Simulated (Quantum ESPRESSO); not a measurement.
**AgBr (Fm-3m): functionals and potentials for phonons**

Aim: how far do the phonons of AgBr (Fm-3m) hang on the functional and the potentials?

Method: DFT LDA, scalar-relativistic, plane waves, PseudoDojo norm-conserving pseudopotentials, in Quantum ESPRESSO 7.5.

The database entry behind the starting cell differs from later determinations by our own check (about 0.6 % short of the room-temperature cell), so it need not match the best structure at ambient conditions.

**1. The structure**

It takes space group Fm-3m (No. 225, cubic). Conventional cell: a = 5.740 Å, b = 5.740 Å, c = 5.740 Å, α = 90.00°, β = 90.00°, γ = 90.00°. Nearest to Ag lie 6 Br at 2.87 Å. Nearest to Br lie 6 Ag at 2.87 Å. Farther neighbours and most contacts between anions are not listed.

**2. A probe with smearing**

Before anything dear is run, a loose run with smearing shows whether this is a metal and how far the cell is from rest.

Input file probe.in:

```
&CONTROL
  calculation = 'scf'
  prefix      = 'x'
  outdir      = './tmp'
  pseudo_dir  = './pseudo'
  tprnfor     = .true.
  tstress     = .true.
  verbosity   = 'high'
/
&SYSTEM
  ibrav       = 0
  nat         = 2
  ntyp        = 2
  ecutwfc     = 86.0
  occupations = 'smearing'
  smearing    = 'gaussian'
  degauss     = 0.01
/
&ELECTRONS
  conv_thr         = 1.0d-07
  mixing_beta      = 0.7
  electron_maxstep = 100
/
ATOMIC_SPECIES
 Ag    107.8682  Ag.upf
 Br     79.9040  Br.upf
CELL_PARAMETERS angstrom
     0.000000000    2.870150000    2.870150000
     2.870150000    0.000000000    2.870150000
     2.870150000    2.870150000    0.000000000
ATOMIC_POSITIONS crystal
 Ag     0.000000000   0.000000000   0.000000000
 Br     0.500000000   0.500000000   0.500000000
K_POINTS automatic
 6 6 6 0 0 0
```

Command:

```
OMP_NUM_THREADS=1 mpirun -n 4 pw.x -nk 4 -in probe.in > probe.out
```

The log of the run:

```text
[banners, grids, parts of the stress and lines that vanish by symmetry left out]
Program PWSCF v.7.5
     Message from routine setup:
     using ibrav=0 with symmetry is DISCOURAGED, use correct ibrav instead
[...]
kinetic-energy cutoff     =      86.0000  Ry
     charge density cutoff     =     344.0000  Ry
     scf convergence threshold =      1.0E-07
[...]
Exchange-correlation= SLA  PW   NOGX NOGC
                           (   1   4   0   0   0   0   0)
[...]
48 Sym. Ops., with inversion, found
[...]
(     0          1          0      )
                  (     0          0          1      )
[...]
( -0.0000000  1.0000000  0.0000000 )
                  ( -0.0000000  0.0000000  1.0000000 )
[...]
(     1          0         -1      )
                  (     0          0         -1      )
[...]
(  0.0000000 -1.0000000 -0.0000000 )
[...]
(    -1          1          0      )
                  (     0          1         -1      )
[...]
( -1.0000000  0.0000000 -0.0000000 )
                  ( -0.0000000  1.0000000 -0.0000000 )
[...]
number of k points=    16  Gaussian smearing, width (Ry)=  0.0100
[...]
End of self-consistent calculation
[...]
the Fermi energy is     8.1534 ev
!    total energy              =    -341.56979072 Ry
[...]
convergence has been achieved in   6 iterations
[...]
atom    1 type  1   force =    -0.00000000   -0.00000000    0.00000000
     atom    2 type  2   force =    -0.00000000   -0.00000000    0.00000000
[...]
Total force =     0.000000     Total SCF correction =     0.000000
[...]
total   stress  (Ry/bohr**3)                   (kbar)     P=      -41.63
[...]
XML data file, charge density, pseudopotentials, collected wavefunctions

   JOB DONE.
```

Wall time 9.9 s (4 MPI ranks of Intel Xeon at 2.70GHz, shared host).

Numbers from this step:

| Item | Value |
| --- | --- |
| volume per atom | 23.64 Å³ |
| pressure | -4.163 GPa |
| gap on the k-mesh | 0.3749 eV |

A gap of 0.37 eV opens on this mesh, so the crystal is taken as an insulator; the start stands at -4.2 GPa.

**3. Relaxing the cell and atoms**

The relaxation runs at a cutoff a fifth above that of the response, since stress converges more slowly with the basis than frequencies do. Forces and stress are brought to rest with tight thresholds.

Input file relax.in:

```
&CONTROL
  calculation   = 'vc-relax'
  prefix        = 'x'
  outdir        = './tmp'
  pseudo_dir    = './pseudo'
  tprnfor       = .true.
  tstress       = .true.
  forc_conv_thr = 2.0d-05
  etot_conv_thr = 1.0d-07
  nstep         = 40
/
&SYSTEM
  ibrav       = 0
  nat         = 2
  ntyp        = 2
  ecutwfc     = 103
  occupations = 'fixed'
  nbnd        = 15
/
&ELECTRONS
  conv_thr         = 1.0d-11
  mixing_beta      = 0.7
  electron_maxstep = 100
/
&IONS
/
&CELL
  press_conv_thr = 0.2
/
ATOMIC_SPECIES
 Ag    107.8682  Ag.upf
 Br     79.9040  Br.upf
CELL_PARAMETERS angstrom
     0.000000000    2.870150000    2.870150000
     2.870150000    0.000000000    2.870150000
     2.870150000    2.870150000    0.000000000
ATOMIC_POSITIONS crystal
 Ag     0.000000000   0.000000000   0.000000000
 Br     0.500000000   0.500000000   0.500000000
K_POINTS automatic
 10 10 10 0 0 0
```

Command:

```
OMP_NUM_THREADS=1 mpirun -n 4 pw.x -nk 4 -in relax.in > relax.out
```

The log of the run:

```text
[banners, grids, parts of the stress and lines that vanish by symmetry left out]
[banner, memory and clock lines left out]
Program PWSCF v.7.5

[...]
kinetic-energy cutoff     =     103.0000  Ry
     charge density cutoff     =     412.0000  Ry
     scf convergence threshold =      1.0E-11
[...]
energy convergence thresh.=      1.0E-07
     force convergence thresh. =      2.0E-05
     press convergence thresh. =      2.0E-01
     Exchange-correlation= SLA  PW   NOGX NOGC
                           (   1   4   0   0   0   0   0)
[...]
48 Sym. Ops., with inversion, found
[...]
number of k points=    47
[...]
End of self-consistent calculation
[...]
highest occupied, lowest unoccupied level (ev):     7.9180    8.2933
!    total energy              =    -341.56994374 Ry
[...]
convergence has been achieved in   9 iterations
[...]
atom    1 type  1   force =    -0.00000000   -0.00000000    0.00000000
     atom    2 type  2   force =     0.00000000    0.00000000    0.00000000
     Total force =     0.000000     Total SCF correction =     0.000000
[...]
total   stress  (Ry/bohr**3)                   (kbar)     P=      -42.39
[...]
number of bfgs steps    =   0
[...]
CELL_PARAMETERS (angstrom)
[...]
ATOMIC_POSITIONS (crystal)
Ag               0.0000000000        0.0000000000       -0.0000000000
Br               0.5000000000        0.5000000000        0.5000000000
[...]
New effective cutoffs (rho, wfc):  418.00  104.50
[...]
End of self-consistent calculation
[...]
highest occupied, lowest unoccupied level (ev):     8.2896    8.6628
!    total energy              =    -341.57170855 Ry
[...]
convergence has been achieved in   7 iterations
[...]
atom    1 type  1   force =     0.00000000    0.00000000   -0.00000000
     atom    2 type  2   force =    -0.00000000   -0.00000000    0.00000000
     Total force =     0.000000     Total SCF correction =     0.000000
[...]
total   stress  (Ry/bohr**3)                   (kbar)     P=      -33.20
[...]
number of bfgs steps    =   1
[...]
CELL_PARAMETERS (angstrom)
[...]
ATOMIC_POSITIONS (crystal)
Ag               0.0000000000       -0.0000000000        0.0000000000
Br               0.5000000000        0.5000000000        0.5000000000
[...]
New effective cutoffs (rho, wfc):  427.25  106.81
[...]
End of self-consistent calculation
[...]
highest occupied, lowest unoccupied level (ev):     8.8690    9.2434
!    total energy              =    -341.57344559 Ry
[...]
convergence has been achieved in   8 iterations
[...]
atom    1 type  1   force =    -0.00000000   -0.00000000    0.00000000
     atom    2 type  2   force =     0.00000000    0.00000000   -0.00000000
     Total force =     0.000000     Total SCF correction =     0.000000
[...]
total   stress  (Ry/bohr**3)                   (kbar)     P=      -16.88
[...]
number of bfgs steps    =   2
[...]
CELL_PARAMETERS (angstrom)
[...]
ATOMIC_POSITIONS (crystal)
[...]
New effective cutoffs (rho, wfc):  436.71  109.18
[...]
End of self-consistent calculation
[...]
highest occupied, lowest unoccupied level (ev):     9.4695    9.8511
!    total energy              =    -341.57393943 Ry
[...]
convergence has been achieved in   8 iterations
[...]
atom    1 type  1   force =     0.00000000   -0.00000000   -0.00000000
     atom    2 type  2   force =    -0.00000000    0.00000000    0.00000000
     Total force =     0.000000     Total SCF correction =     0.000000
[...]
total   stress  (Ry/bohr**3)                   (kbar)     P=        2.68
[...]
number of bfgs steps    =   3
[...]
CELL_PARAMETERS (angstrom)
[...]
ATOMIC_POSITIONS (crystal)
[...]
New effective cutoffs (rho, wfc):  435.42  108.85
[...]
End of self-consistent calculation
[...]
highest occupied, lowest unoccupied level (ev):     9.3872    9.7674
!    total energy              =    -341.57395050 Ry
[...]
convergence has been achieved in   7 iterations
[...]
atom    1 type  1   force =    -0.00000000   -0.00000000    0.00000000
     atom    2 type  2   force =     0.00000000   -0.00000000   -0.00000000
     Total force =     0.000000     Total SCF correction =     0.000000
[...]
total   stress  (Ry/bohr**3)                   (kbar)     P=       -0.17
[...]
number of bfgs steps    =   4
[...]
CELL_PARAMETERS (angstrom)
[...]
ATOMIC_POSITIONS (crystal)
[...]
New effective cutoffs (rho, wfc):  435.49  108.87
[...]
End of self-consistent calculation
[...]
highest occupied, lowest unoccupied level (ev):     9.3920    9.7723
!    total energy              =    -341.57395054 Ry
[...]
convergence has been achieved in   5 iterations
[...]
atom    1 type  1   force =     0.00000000   -0.00000000    0.00000000
     atom    2 type  2   force =    -0.00000000    0.00000000   -0.00000000
     Total force =     0.000000     Total SCF correction =     0.000000
[...]
total   stress  (Ry/bohr**3)                   (kbar)     P=       -0.00
[...]
bfgs converged in   6 scf cycles and   5 bfgs steps
[...]
End of BFGS Geometry Optimization
     Final enthalpy           =    -341.5739505383 Ry
     File ./tmp/x.bfgs deleted, as requested
[...]
CELL_PARAMETERS (angstrom)
[...]
ATOMIC_POSITIONS (crystal)
Ag               0.0000000000       -0.0000000000        0.0000000000
Br               0.5000000000        0.5000000000        0.5000000000
[...]
Final scf calculation at the relaxed structure.
[...]
kinetic-energy cutoff     =     103.0000  Ry
     charge density cutoff     =     412.0000  Ry
     scf convergence threshold =      1.0E-13
[...]
press convergence thresh. =      2.0E-01
     Exchange-correlation= SLA  PW   NOGX NOGC
                           (   1   4   0   0   0   0   0)
[...]
48 Sym. Ops., with inversion, found
[...]
number of k points=    47
[...]
End of self-consistent calculation
[...]
highest occupied, lowest unoccupied level (ev):     9.3920    9.7723
!    total energy              =    -341.57394534 Ry
[...]
convergence has been achieved in  11 iterations
[...]
atom    1 type  1   force =     0.00000000    0.00000000    0.00000000
     atom    2 type  2   force =     0.00000000    0.00000000    0.00000000
     Total force =     0.000000     Total SCF correction =     0.000000
[...]
total   stress  (Ry/bohr**3)                   (kbar)     P=       -0.02
[...]
XML data file, charge density, pseudopotentials, collected wavefunctions
```

Elapsed: 3.2 min, on 4 MPI ranks.

Step by step:

| step | energy less that of the first step (eV) | largest force (eV/Å) | pressure (GPa) | volume (Å³) |
| --- | --- | --- | --- | --- |
| 1 | 0.0000 | 0.0000 | -4.24 | 47.29 |
| 2 | -0.0240 | 0.0000 | -3.32 | 46.27 |
| 3 | -0.0476 | 0.0000 | -1.69 | 44.78 |
| 4 | -0.0544 | 0.0000 | 0.27 | 43.33 |
| 5 | -0.0545 | 0.0000 | -0.02 | 43.52 |
| 6 | -0.0545 | 0.0000 | 0.00 | 43.51 |
| 7 | -0.0544 | 0.0000 | 0.00 | 43.51 |

| conventional cell, symmetrised | before | after | change |
| --- | --- | --- | --- |
| a (Å) | 5.740 | 5.583 | -2.7 % |
| b (Å) | 5.740 | 5.583 | -2.7 % |
| c (Å) | 5.740 | 5.583 | -2.7 % |
| volume (Å³/atom) | 23.64 | 21.76 | -8.0 % |

Final coordinates:

```
CELL_PARAMETERS angstrom
0.00000 2.79164 2.79164
2.79164 0.00000 2.79164
2.79164 2.79164 0.00000
ATOMIC_POSITIONS crystal
Ag 0.00000 0.00000 0.00000
Br 0.50000 0.50000 0.50000
```

The last row of the table of steps is pw.x's closing run on a basis chosen anew for the final cell, so its energy can jump.

This step gave:

| Item | Value |
| --- | --- |
| volume per atom | 21.76 Å³ |
| pressure | -0.002 GPa |
| gap on the k-mesh | 0.3803 eV |

The volume changes by -8.0 % from the cell with which this run began.

**4. Ground state**

The response is built on this ground state, so it is converged far tighter than an energy would need. With a gap, occupations are fixed, which also allows the response to an electric field.

Input file scf.in:

```
&CONTROL
  calculation = 'scf'
  prefix      = 'x'
  outdir      = './tmp'
  pseudo_dir  = './pseudo'
  tprnfor     = .true.
  tstress     = .true.
/
&SYSTEM
  ibrav       = 0
  nat         = 2
  ntyp        = 2
  ecutwfc     = 86.0
  occupations = 'fixed'
  nbnd        = 15
/
&ELECTRONS
  conv_thr         = 1.0d-12
  mixing_beta      = 0.7
  electron_maxstep = 100
/
ATOMIC_SPECIES
 Ag    107.8682  Ag.upf
 Br     79.9040  Br.upf
CELL_PARAMETERS angstrom
     0.000000000    2.791641144    2.791641144
     2.791641144    0.000000000    2.791641144
     2.791641144    2.791641144    0.000000000
ATOMIC_POSITIONS crystal
 Ag     0.000000000   0.000000000   0.000000000
 Br     0.500000000   0.500000000   0.500000000
K_POINTS automatic
 10 10 10 0 0 0
```

Command:

```
OMP_NUM_THREADS=1 mpirun -n 4 pw.x -nk 4 -in scf.in > scf.out
```

The log of the run:

```text
[banners, grids, parts of the stress and lines that vanish by symmetry left out]
[banner, memory and clock lines left out]
Program PWSCF v.7.5

[...]
kinetic-energy cutoff     =      86.0000  Ry
     charge density cutoff     =     344.0000  Ry
     scf convergence threshold =      1.0E-12
[...]
Exchange-correlation= SLA  PW   NOGX NOGC
                           (   1   4   0   0   0   0   0)
[...]
48 Sym. Ops., with inversion, found
[...]
number of k points=    47
[...]
End of self-consistent calculation
[...]
highest occupied, lowest unoccupied level (ev):     9.3920    9.7723
!    total energy              =    -341.57392380 Ry
[...]
convergence has been achieved in  10 iterations
[...]
atom    1 type  1   force =     0.00000000    0.00000000    0.00000000
     atom    2 type  2   force =     0.00000000    0.00000000    0.00000000
     Total force =     0.000000     Total SCF correction =     0.000000
[...]
total   stress  (Ry/bohr**3)                   (kbar)     P=       -0.11
[...]
XML data file, charge density, pseudopotentials, collected wavefunctions
```

Wall time 30 s (4 MPI ranks).

Numbers from this step:

- pressure: -0.01100 GPa

The cell stands at -0.011 GPa, close enough for phonons.

(Continued in part 2 of 4.)

[Host names and launcher messages were left out of these logs when they were recorded.]

[Logs are printed without paths, hosts, clocks, repeated set-up lines and the standing remarks that a program may print on its own settings, such as how far it seeks lower states.]

[Hosts, paths, dates, database ids (printed as entryN), source tags and the programs' standing remarks are cut or masked in the printed files.]
